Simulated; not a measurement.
# Glassy ZnIn2Ga2O7 (96 atoms): cheaper and dearer calculations compared

Aim: see how far forces, energy, pressure and gap of glassy ZnIn2Ga2O7 (96 atoms) move when the settings change, and what each change costs. A setting counts as converged where the r.m.s. difference of forces stays under 1 % of the r.m.s. force.

Method: Kohn-Sham DFT, PBE, PAW (set soft_2), plane waves.

**What experiment says.** The optical gap of an amorphous indium gallium zinc oxide film sputtered in pure argon was obtained from UV-visible absorption (“Argon and Oxygen Gas Flow Rate Dependency of Sputtering-Based Indium-Gallium-Zinc Oxide Thin-Film Transistors”, 2023, PMC10383919): optical gap 3.63 eV.

### Step 1. Starting point

The cell holds 96 atoms: 16 Ga, 16 In, 56 O and 8 Zn. Its edges and angles: a = 10.656 Å, b = 10.656 Å, c = 10.656 Å, α = 90.0°, β = 90.0°, γ = 90.0°. 96 atoms (16 Fe, 16 Sc, 56 O, 8 Zn) placed at random at 4.16 g/cm³, melted at 4500 K for 20 ps at fixed volume with the Morse and Coulomb pair potential with partial charges (Pedone, Malavasi, Menziani, Cormack and Segre, J. Phys. Chem. B 110, 11780 (2006)). Quenched from 4500 K to 300 K at 100 K/ps and fixed volume, held 5 ps. Then Fe was replaced by Ga, Sc was replaced by In (the potential has no terms for the new elements, so the cell is a start for a DFT relaxation).

What the set-up can't give: The quench rate of 100 K/ps is many orders above laboratory rates, so the cell is likely richer in defects and strain than a real sample. The network of bonds at the start is that of the classical potential that made the cell, and needn't be the one that DFT or experiment would give. Only the Γ point is sampled in the main run, in a cell whose shortest periodic width is 11 Å.

### Step 2. Plane-wave single point

This run is the reference for what follows, at a cutoff of 420 eV.

input.yaml reads:

```yaml
crystal:
  lattice:
    - [10.6557, 0.0, 0.0]
    - [0.0, 10.6557, 0.0]
    - [0.0, 0.0, 10.6557]
  atoms:
    - { symbol: Ga, position: [0.46486, 0.62345, 0.51843] }
    - { symbol: Ga, position: [0.58348, 0.52001, 0.03177] }
    - { symbol: Ga, position: [0.00472, 0.09911, 0.06679] }
    - { symbol: Ga, position: [0.79376, 0.31348, 0.0489] }
    - { symbol: Ga, position: [0.75371, 0.99932, 0.9119] }
    - { symbol: Ga, position: [0.72838, 0.42435, 0.77916] }
    - { symbol: Ga, position: [0.78013, 0.11371, 0.28891] }
    - { symbol: Ga, position: [0.05604, 0.30626, 0.28342] }
    - { symbol: Ga, position: [0.53811, 0.66966, 0.80047] }
    - { symbol: Ga, position: [0.00971, 0.54983, 0.69058] }
    - { symbol: Ga, position: [0.01482, 0.80896, 0.5039] }
    - { symbol: Ga, position: [0.52738, 0.08061, 0.13478] }
    - { symbol: Ga, position: [0.67604, 0.15126, 0.62024] }
    - { symbol: Ga, position: [0.52382, 0.23217, 0.85893] }
    - { symbol: Ga, position: [0.82923, 0.77366, 0.74696] }
    - { symbol: Ga, position: [0.47262, 0.36546, 0.60969] }
    - { symbol: In, position: [0.70292, 0.83326, 0.16038] }
    - { symbol: In, position: [0.87814, 0.34166, 0.49478] }
    - { symbol: In, position: [0.72285, 0.85006, 0.46154] }
    - { symbol: In, position: [0.19512, 0.51566, 0.4645] }
    - { symbol: In, position: [0.86478, 0.60066, 0.98293] }
    - { symbol: In, position: [0.9668, 0.831, 0.17004] }
    - { symbol: In, position: [0.51297, 0.92478, 0.73059] }
    - { symbol: In, position: [0.51768, 0.06643, 0.41789] }
    - { symbol: In, position: [0.05722, 0.33554, 0.9359] }
    - { symbol: In, position: [0.2938, 0.82518, 0.309] }
    - { symbol: In, position: [0.27748, 0.07458, 0.57504] }
    - { symbol: In, position: [0.26444, 0.81545, 0.74359] }
    - { symbol: In, position: [0.97516, 0.04803, 0.64161] }
    - { symbol: In, position: [0.61168, 0.37078, 0.30237] }
    - { symbol: In, position: [0.28648, 0.47148, 0.80636] }
    - { symbol: In, position: [0.17185, 0.62774, 0.01112] }
    - { symbol: O, position: [0.32615, 0.65143, 0.40459] }
    - { symbol: O, position: [0.10792, 0.12636, 0.51883] }
    - { symbol: O, position: [0.44333, 0.54556, 0.89037] }
    - { symbol: O, position: [0.84658, 0.20154, 0.63855] }
    - { symbol: O, position: [0.61858, 0.08134, 0.8002] }
    - { symbol: O, position: [0.7588, 0.49088, 0.12157] }
    - { symbol: O, position: [0.38427, 0.94212, 0.17212] }
    - { symbol: O, position: [0.59186, 0.54369, 0.6568] }
    - { symbol: O, position: [0.61624, 0.30741, 0.69146] }
    - { symbol: O, position: [0.57502, 0.70609, 0.09001] }
    - { symbol: O, position: [0.03506, 0.41698, 0.43014] }
    - { symbol: O, position: [0.85259, 0.14075, 0.972] }
    - { symbol: O, position: [0.76908, 0.46102, 0.38141] }
    - { symbol: O, position: [0.20053, 0.65422, 0.82824] }
    - { symbol: O, position: [0.8277, 0.7621, 0.29071] }
    - { symbol: O, position: [0.11277, 0.89709, 0.65005] }
    - { symbol: O, position: [0.69243, 0.58213, 0.89004] }
    - { symbol: O, position: [0.29644, 0.68994, 0.14671] }
    - { symbol: O, position: [0.42472, 0.83296, 0.88354] }
    - { symbol: O, position: [0.599, 0.70985, 0.44573] }
    - { symbol: O, position: [0.35578, 0.96126, 0.44628] }
    - { symbol: O, position: [0.14219, 0.16596, 0.95197] }
    - { symbol: O, position: [0.4311, 0.75032, 0.65913] }
    - { symbol: O, position: [0.24412, 0.41317, 0.30315] }
    - { symbol: O, position: [0.46246, 0.17961, 0.27386] }
    - { symbol: O, position: [0.97428, 0.30313, 0.11223] }
    - { symbol: O, position: [0.66028, 0.81449, 0.78628] }
    - { symbol: O, position: [0.09964, 0.84872, 0.33948] }
    - { symbol: O, position: [0.90037, 0.95427, 0.48704] }
    - { symbol: O, position: [0.48619, 0.43915, 0.16505] }
    - { symbol: O, position: [0.61709, 0.9783, 0.56531] }
    - { symbol: O, position: [0.50727, 0.44448, 0.44274] }
    - { symbol: O, position: [0.09624, 0.41403, 0.76255] }
    - { symbol: O, position: [0.94009, 0.66057, 0.81476] }
    - { symbol: O, position: [0.87936, 0.40564, 0.90361] }
    - { symbol: O, position: [0.67806, 0.19369, 0.43524] }
    - { symbol: O, position: [0.08323, 0.64244, 0.55932] }
    - { symbol: O, position: [0.43933, 0.19031, 0.55371] }
    - { symbol: O, position: [0.69428, 0.2289, 0.17806] }
    - { symbol: O, position: [0.1975, 0.44907, 0.99863] }
    - { symbol: O, position: [0.63701, 0.33187, 0.94525] }
    - { symbol: O, position: [0.83332, 0.81501, 0.02416] }
    - { symbol: O, position: [0.92194, 0.20886, 0.35664] }
    - { symbol: O, position: [0.09358, 0.92633, 0.06755] }
    - { symbol: O, position: [0.64407, 0.96654, 0.30173] }
    - { symbol: O, position: [0.33589, 0.01406, 0.73516] }
    [... 12 atom lines left out ...]
    - { symbol: Zn, position: [0.85453, 0.56068, 0.25143] }
    - { symbol: Zn, position: [0.73139, 0.57585, 0.51992] }
    - { symbol: Zn, position: [0.0442, 0.05535, 0.35589] }
    - { symbol: Zn, position: [0.34864, 0.2927, 0.19055] }
    - { symbol: Zn, position: [0.42638, 0.796, 0.06444] }
    - { symbol: Zn, position: [0.24007, 0.03239, 0.10836] }
kpoints:
  mp_grid: { grid: [1, 1, 1] }
hamiltonian:
  xc: pbe
scf:
  occupations: { method: fermi_dirac, width: 0.05 }
output:
  forces: true
  stress: true
  populations: intrinsic
  dos:
    method: { smearing: { sigma: 0.1 } }
    de: 0.1
    projected: { site_lists: { Ga: [Ga], In: [In], O: [O], Zn: [Zn] } }
  eigenvalues: true
  bader: true
  write_density: true
  write_potential: true
  volumetric_format: npy
  elf: true
```

Started as:

```
$ dft run input.yaml --threads 4 --pin off --max-ram 8192MiB --backend cpu --events-out ev --progress --plain --runs-dir out
```

Numbers of over 12 decimals in the logs are rounded to 6 here.

Log:

```text
Engine: dft, aarch64-unknown-linux-gnu
Pseudopotentials: kind: paw
Pseudopotential: Ga, paw, valence charge 13, recommended cutoff 420 eV (normal), Ga.paw
Pseudopotential: In, paw, valence charge 13, recommended cutoff 420 eV (normal), In.paw
Pseudopotential: O, paw, valence charge 6, recommended cutoff 420 eV (normal), O.paw
Pseudopotential: Zn, paw, valence charge 12, recommended cutoff 420 eV (normal), Zn.paw
[... 5 lines on functional and potentials left out ...]
Crystal: 96 atoms, lattice volume = 1209.890 Å³
Basis set: ecut = 420 eV, 23703 PW (Γ), exchange–correlation on 144×144×144 points (8 copies of the dense FFT grid, shifted against one another)
Bands: 520, of which v1, the nominal top of the filled ones, is band 424 counted from 1 (423 counted from 0)
Symmetry: 1 space group operations
Space group: P1 (ITA 1), of the structure as read, at distance tolerance 1.1e-4 Å
k-points: 1
[... 9 lines on functional and potentials left out ...]
Initial density: superposition of atomic densities (neutral atoms: chi_scale 0, normalization atom), corrected by the library's trained network
Initial wavefunctions: pseudopotential atomic-orbital guess
Functional: x = pbe(κ = 0.804, μ = 0.219515), c = pbe(β = 0.066725)
SCF iter   1: F=—  HF=-208419.505433 eV  |F-HF|=—  |Δ(HF+E_count)|=         —  Δρ=2.72e-3  dr2=1.23e-1  ethr=1.77e-3  ⟨swp⟩=6.0  Hψ=1970  notcnv=0  defer=3
preconditioner: auto → Resta (q_TF=auto, 2.571 Å⁻¹)  ε∞=4.9  [insulator: Δε(μ)=0.767 eV  Ē_g=15.710 eV  σ=0.050 eV  W_gap=1.00  n_scr=364 (ndim 8)  ℏωp=31.1 eV  f_vac=0.081  D(μ)=0.04/eV (n_scr^D=0)  ε∞_Penn≈4.9]
SCF iter   2: F=—  HF=-208419.490922 eV  |F-HF|=—  |Δ(HF+E_count)|=   1.45e-2  Δρ=1.44e-3  dr2=2.58e-2  ethr=1.46e-5  ⟨swp⟩=2.0  Hψ=1022  notcnv=0  defer=77
SCF iter   3: F=—  HF=-208419.490296 eV  |F-HF|=—  |Δ(HF+E_count)|=   6.27e-4  Δρ=6.31e-4  dr2=9.23e-3  ethr=3.04e-6  ⟨swp⟩=2.0  Hψ=807  notcnv=0  defer=77
SCF iter   4: F=—  HF=-208419.489791 eV  |F-HF|=—  |Δ(HF+E_count)|=   5.05e-4  Δρ=2.36e-4  dr2=7.79e-4  ethr=1.09e-6  ⟨swp⟩=2.0  Hψ=802  notcnv=0  defer=77
SCF iter   5: F=—  HF=-208419.489874 eV  |F-HF|=—  |Δ(HF+E_count)|=   8.32e-5  Δρ=1.41e-4  dr2=2.67e-4  ethr=9.19e-8  ⟨swp⟩=2.0  Hψ=823  notcnv=0  defer=77
SCF iter   6: F=—  HF=-208419.489959 eV  |F-HF|=—  |Δ(HF+E_count)|=   8.51e-5  Δρ=4.60e-5  dr2=2.95e-5  ethr=3.15e-8  ⟨swp⟩=2.0  Hψ=825  notcnv=0  defer=77
SCF iter   7: F=—  HF=-208419.491757 eV  |F-HF|=—  |Δ(HF+E_count)|=   1.80e-3  Δρ=2.68e-5  dr2=9.26e-6  ethr=3.47e-9  ⟨swp⟩=2.0  Hψ=856  notcnv=0  defer=77
SCF iter   8: F=—  HF=-208419.491762 eV  |F-HF|=—  |Δ(HF+E_count)|=   4.96e-6  Δρ=9.59e-6  dr2=1.44e-6  ethr=1.09e-9  ⟨swp⟩=2.0  Hψ=843  notcnv=0  defer=77
SCF iter   9: F=—  HF=-208419.491763 eV  |F-HF|=—  |Δ(HF+E_count)|=   1.24e-6  Δρ=7.05e-6  dr2=5.52e-7  ethr=1.69e-10  ⟨swp⟩=2.0  Hψ=856  notcnv=0  defer=77
SCF iter  10: F=-208419.491763 eV  HF=-208419.491763 eV  |F-HF|=3.18e-8  |Δ(HF+E_count)|=   6.55e-8  Δρ=2.27e-6  dr2=6.49e-8  ethr=1.18e-11  ⟨swp⟩=13.0  Hψ=4149  notcnv=0
SCF 1 converged in 10 iterations: F = -208419.491763 eV  dr2 = 6.49e-8
  greatest PAW one-centre occupation: 0.998 electrons in one spin orbital (limit 2), on the Ga atom at site 3 (counted from 0), in its partial waves of l = 2
SCF converged after 10 iterations
Free energy (F): -208419.491763 eV
Harris-Foulkes:  -208419.491763 eV  (|F-HF|=3.18e-8)
Internal energy: -208419.489528 eV  (E = F + TS)
E sigma→0 (E₀):  -208419.490646 eV
Entropy (-TS):   -0.002235 eV (-0.023 meV/atom)
Fermi energy:    8.063727 eV
--- Per-component energies (eV) ---
  E_band       = -902.562789
  E_kinetic    = 16634.461179
  E_local      = -86500.744178  (includes V_loc(G=0)·N_el)
  E_nonlocal   = 20523.222214
  E_hartree    = 36821.367562
  E_xc         = -9709.092415
  E_vxc        = -8127.297316  (∫ρ·V_xc dr)
  E_paw        = -122062.400770  (= ΣΔE_a)
  E_vpaw       = -17075.058941  (= ΣTr[D̂ρ^β])
  E_aug_tail   = 0.131751  (compensation charges beyond the density's cutoff)
  E_ewald      = -64126.434871
  E_smearing   = -0.002235  (= −TS)
  E_closure    = 0.000000  (closes the sum)
  Σ components = -208419.491763   (vs F -208419.491763, Δ=0.00e0)
--- Forces (eV/Å), atoms counted from 1 ---
  atom   1  Ga     0.76109579    -0.08639109     1.10809880
  atom   2  Ga    -0.61466322     0.94392773    -0.90177531
  atom   3  Ga    -0.67726037    -0.29375328     0.05509985
  atom   4  Ga     0.03933320    -0.89027954    -0.60352199
  atom   5  Ga     0.67552181     0.42786968    -0.41644269
  atom   6  Ga     0.13280947     1.10346591     0.49756799
  atom   7  Ga    -0.62422476     0.74279073     0.53448191
  atom   8  Ga     0.87185138     0.17186636    -1.00392420
  atom   9  Ga     0.33796470    -0.69620587    -0.12644691
  atom  10  Ga    -0.48464470     0.07063811     1.14384392
  atom  11  Ga     0.40911001    -0.27664828     0.62622902
  atom  12  Ga    -0.20321468     0.12972755     0.09651275
  atom  13  Ga     0.80569859    -0.29452799     0.08572088
  atom  14  Ga     1.79738901    -0.12796304     0.69157652
[...]
atom  95  Zn     0.02083902     0.11168764    -1.39182558
  atom  96  Zn    -0.07503079    -0.01070217     0.06786297
  max |Σ_I F_I| component: 7.61e-5 eV/Å
--- Stress (GPa, compression-positive) ---
        5.675863      -0.584360      -0.526333
       -0.584360       2.437067      -1.409393
       -0.526333      -1.409393       4.479854
  P = ⅓ Tr σ = 4.1976 GPa (41.976 kbar)
--- Band table (eV) ---
  k-point 0: bands = ["-11.2400", "-11.1282", "-10.8929", "-10.6854", [... 504 levels ...], "17.2260", "17.3008", "17.3131", "17.3961", "17.4023", "17.4564", "17.5583", "17.5945", "17.6163", "17.6865", "17.7418", "17.7901"]
--- intrinsic populations: 96 sites ---
  site symbol       q [e]
     0     Ga     12.0841
     1     Ga     12.0574
     2     Ga     12.1228
[...]
95     Zn     10.5477
  spilling = -0.000000 (of n_electrons = 848.000000)
--- Bader charges: 96 sites ---
  site symbol  charge [e]  shift [e]
     0     Ga      1.8770     0.0091
     1     Ga      1.8513     0.0071
     2     Ga      1.7838     0.0070
[...]
95     Zn      1.1981     0.0084
  estimated error of the sums over rays = 4.6e-4 e
```

Elapsed: 4.6 min, on 4 threads of Arm Neoverse V1, shared host; peak memory 2 GiB; 18 min of CPU time.

The run gave:

```
free energy                                      : -208419.4918 eV
free energy per atom                             : -2171.0364 eV/atom
SCF cycles                                       : 10
pressure                                         : 4.198 GPa
r.m.s. force component                           : 0.8516 eV/Å
longest force                                    : 3.171 eV/Å
Fermi energy                                     : 8.064 eV
gap (highest filled to lowest empty level) : 0.6652 eV
```

The r.m.s. force component of 0.85 eV/Å and the pressure of 4.2 GPa set the scale for the differences below.

### Step 3. Cutoff 350 eV

A lower cutoff means fewer plane waves; the question is what that does to the forces. It goes from 420 to 350 eV.

Changes to input.yaml since step 2:

```diff
@@ -22,6 +22,3 @@
   eigenvalues: true
-  bader: true
-  write_density: true
-  write_potential: true
-  volumetric_format: npy
-  elf: true
+basis:
+  ecutwfc: "350 eV"
```

Log:

```text
Warning: basis.ecutwfc = 350 eV is below the records' recommended 420 eV, and the density's cutoff is lower with it unless basis.ecutrho_ratio is high enough to keep the records' density cutoff: compare with a run at a higher cutoff
[...]
Crystal: 96 atoms, lattice volume = 1209.890 Å³
Basis set: ecut = 350 eV, 17941 PW (Γ), exchange–correlation on 144×144×144 points (8 copies of the dense FFT grid, shifted against one another)
Bands: 520, of which v1, the nominal top of the filled ones, is band 424 counted from 1 (423 counted from 0)
Symmetry: 1 space group operations
[...]
k-points: 1
[...]
SCF iter   1: F=—  HF=-208414.136520 eV  |F-HF|=—  |Δ(HF+E_count)|=         —  Δρ=5.83e-3  dr2=1.73e-1  ethr=1.77e-3  ⟨swp⟩=6.0  Hψ=1949  notcnv=0  defer=8
[...]
SCF iter   9: F=—  HF=-208414.172051 eV  |F-HF|=—  |Δ(HF+E_count)|=   1.23e-6  Δρ=7.54e-6  dr2=6.56e-7  ethr=2.45e-10  ⟨swp⟩=2.0  Hψ=856  notcnv=0  defer=89
SCF iter  10: F=-208414.172051 eV  HF=-208414.172051 eV  |F-HF|=3.98e-8  |Δ(HF+E_count)|=   1.28e-7  Δρ=1.77e-6  dr2=4.81e-8  ethr=1.18e-11  ⟨swp⟩=8.0  Hψ=2435  notcnv=0
SCF 1 converged in 10 iterations: F = -208414.172051 eV  dr2 = 4.81e-8
[...]
SCF converged after 10 iterations
Free energy (F): -208414.172051 eV
[...]
Internal energy: -208414.169643 eV  (E = F + TS)
E sigma→0 (E₀):  -208414.170847 eV
Entropy (-TS):   -0.002408 eV (-0.025 meV/atom)
Fermi energy:    8.058304 eV
[...]
Σ components = -208414.172051   (vs F -208414.172051, Δ=0.00e0)
--- Forces (eV/Å), atoms counted from 1 ---
  atom   1  Ga     0.75241212    -0.06709917     1.09523512
  atom   2  Ga    -0.60887787     0.96219016    -0.89381360
  atom   3  Ga    -0.68793061    -0.31611249     0.03040330
  atom   4  Ga     0.03946112    -0.87974847    -0.60636443
[...]
atom  96  Zn    -0.07039204    -0.01559681     0.07682920
  max |Σ_I F_I| component: 6.93e-5 eV/Å
--- Stress (GPa, compression-positive) ---
        5.537667      -0.581280      -0.517072
       -0.581280       2.352615      -1.422073
       -0.517072      -1.422073       4.351796
  P = ⅓ Tr σ = 4.0807 GPa (40.807 kbar)
--- Band table (eV) ---
[...]
--- intrinsic populations: 96 sites ---
  site symbol       q [e]
     0     Ga     12.0797
     1     Ga     12.0532
     2     Ga     12.1188
[...]
95     Zn     10.5467
  spilling = -0.000000 (of n_electrons = 848.000000)
```

It took 30 s on 4 threads; peak memory 1.7 GiB; 1.9 min of CPU time.

The program notes that the cutoff lies under the one recommended for these potentials.

Forces differ from the reference by 12 meV/Å r.m.s., 1.4 % of their size, over a tolerance of 1 %; the energy by +55 meV/atom, the pressure by -0.12 GPa and the gap by -0.0085 eV.

### Step 4. Functional r2SCAN (500 eV)

The meta-GGA r2SCAN uses the kinetic energy density as well as the density and its gradient. Besides, the cutoff goes from 420 to 500 eV.

This step: Kohn-Sham DFT, r2SCAN, PAW (set soft_2), plane waves.

Changes to input.yaml since step 3:

```diff
@@ -10,3 +10,3 @@
 hamiltonian:
-  xc: pbe
+  xc: r2scan
 scf:
@@ -16,3 +16,3 @@
   stress: true
-  populations: intrinsic
+  populations: true
   dos:
@@ -22,3 +22 @@
   eigenvalues: true
-basis:
-  ecutwfc: "350 eV"
```

Log:

```text
[...]
Crystal: 96 atoms, lattice volume = 1209.890 Å³
Basis set: ecut = 500 eV, 30839 PW (Γ), exchange–correlation on 320×320×320 points (64 copies of the dense FFT grid, shifted against one another)
Bands: 520, of which v1, the nominal top of the filled ones, is band 424 counted from 1 (423 counted from 0)
Symmetry: 1 space group operations
[...]
k-points: 1
[...]
SCF iter   1: F=—  HF=-208891.322093 eV  |F-HF|=—  |Δ(HF+E_count)|=         —  Δρ=1.47e-2  dr2=1.66e0  dr2_τ=3.26e0  ethr=1.77e-3  ⟨swp⟩=6.0  Hψ=1977  notcnv=0  defer=10
[...]
SCF iter  10: F=—  HF=-208892.547194 eV  |F-HF|=—  |Δ(HF+E_count)|=   2.43e-7  Δρ=7.17e-6  dr2=4.64e-7  dr2_τ=5.42e-8  ethr=1.65e-10  ⟨swp⟩=2.0  Hψ=854  notcnv=0  defer=89
SCF iter  11: F=-208892.547194 eV  HF=-208892.547194 eV  |F-HF|=1.66e-8  |Δ(HF+E_count)|=   9.81e-8  Δρ=1.67e-6  dr2=3.83e-8  dr2_τ=2.66e-9  ethr=1.18e-11  ⟨swp⟩=10.0  Hψ=2712  notcnv=0
SCF 1 converged in 11 iterations: F = -208892.547194 eV  dr2 = 3.83e-8
[...]
SCF converged after 11 iterations
Free energy (F): -208892.547194 eV
[...]
Internal energy: -208892.547163 eV  (E = F + TS)
E sigma→0 (E₀):  -208892.547179 eV
Entropy (-TS):   -0.000031 eV (-0.000 meV/atom)
Fermi energy:    7.928943 eV
[...]
Σ components = -208892.547194   (vs F -208892.547194, Δ=0.00e0)
--- Forces (eV/Å), atoms counted from 1 ---
  atom   1  Ga     0.82212798    -0.06280780     1.11355979
  atom   2  Ga    -0.58323311     1.04195979    -0.94363129
  atom   3  Ga    -0.72007966    -0.29845318     0.03441961
  atom   4  Ga    -0.00094676    -0.91032006    -0.67190919
[...]
atom  96  Zn    -0.14604955    -0.06902621     0.12662068
  max |Σ_I F_I| component: 9.62e-5 eV/Å
--- Stress (GPa, compression-positive) ---
       -0.793820      -0.560000      -0.392892
       -0.560001      -3.975122      -1.417663
       -0.392891      -1.417663      -1.787677
  P = ⅓ Tr σ = -2.1855 GPa (-21.855 kbar)
--- Band table (eV) ---
[...]
--- Löwdin populations: 96 sites ---
  site symbol       q [e]
     0     Ga     11.9925
     1     Ga     11.9666
     2     Ga     12.0299
[...]
95     Zn     10.5037
  spilling = 0.004304 (of n_electrons = 848.000000)
```

The job ended after 74 s (4 threads; peak memory 3.8 GiB; 4.8 min of CPU time).

Forces differ from the reference by 90 meV/Å r.m.s., 11 % of their size; the pressure by -6.4 GPa and the gap by +0.48 eV.

(Part 1 of 3 ends here.)

[Logs are printed without paths, hosts, clocks, repeated set-up lines and the standing remarks that a program may print on its own settings, such as how far it seeks lower states.]

[Hosts, paths, dates, database ids (printed as entryN), source tags and the programs' standing remarks are cut or masked in the printed files.]
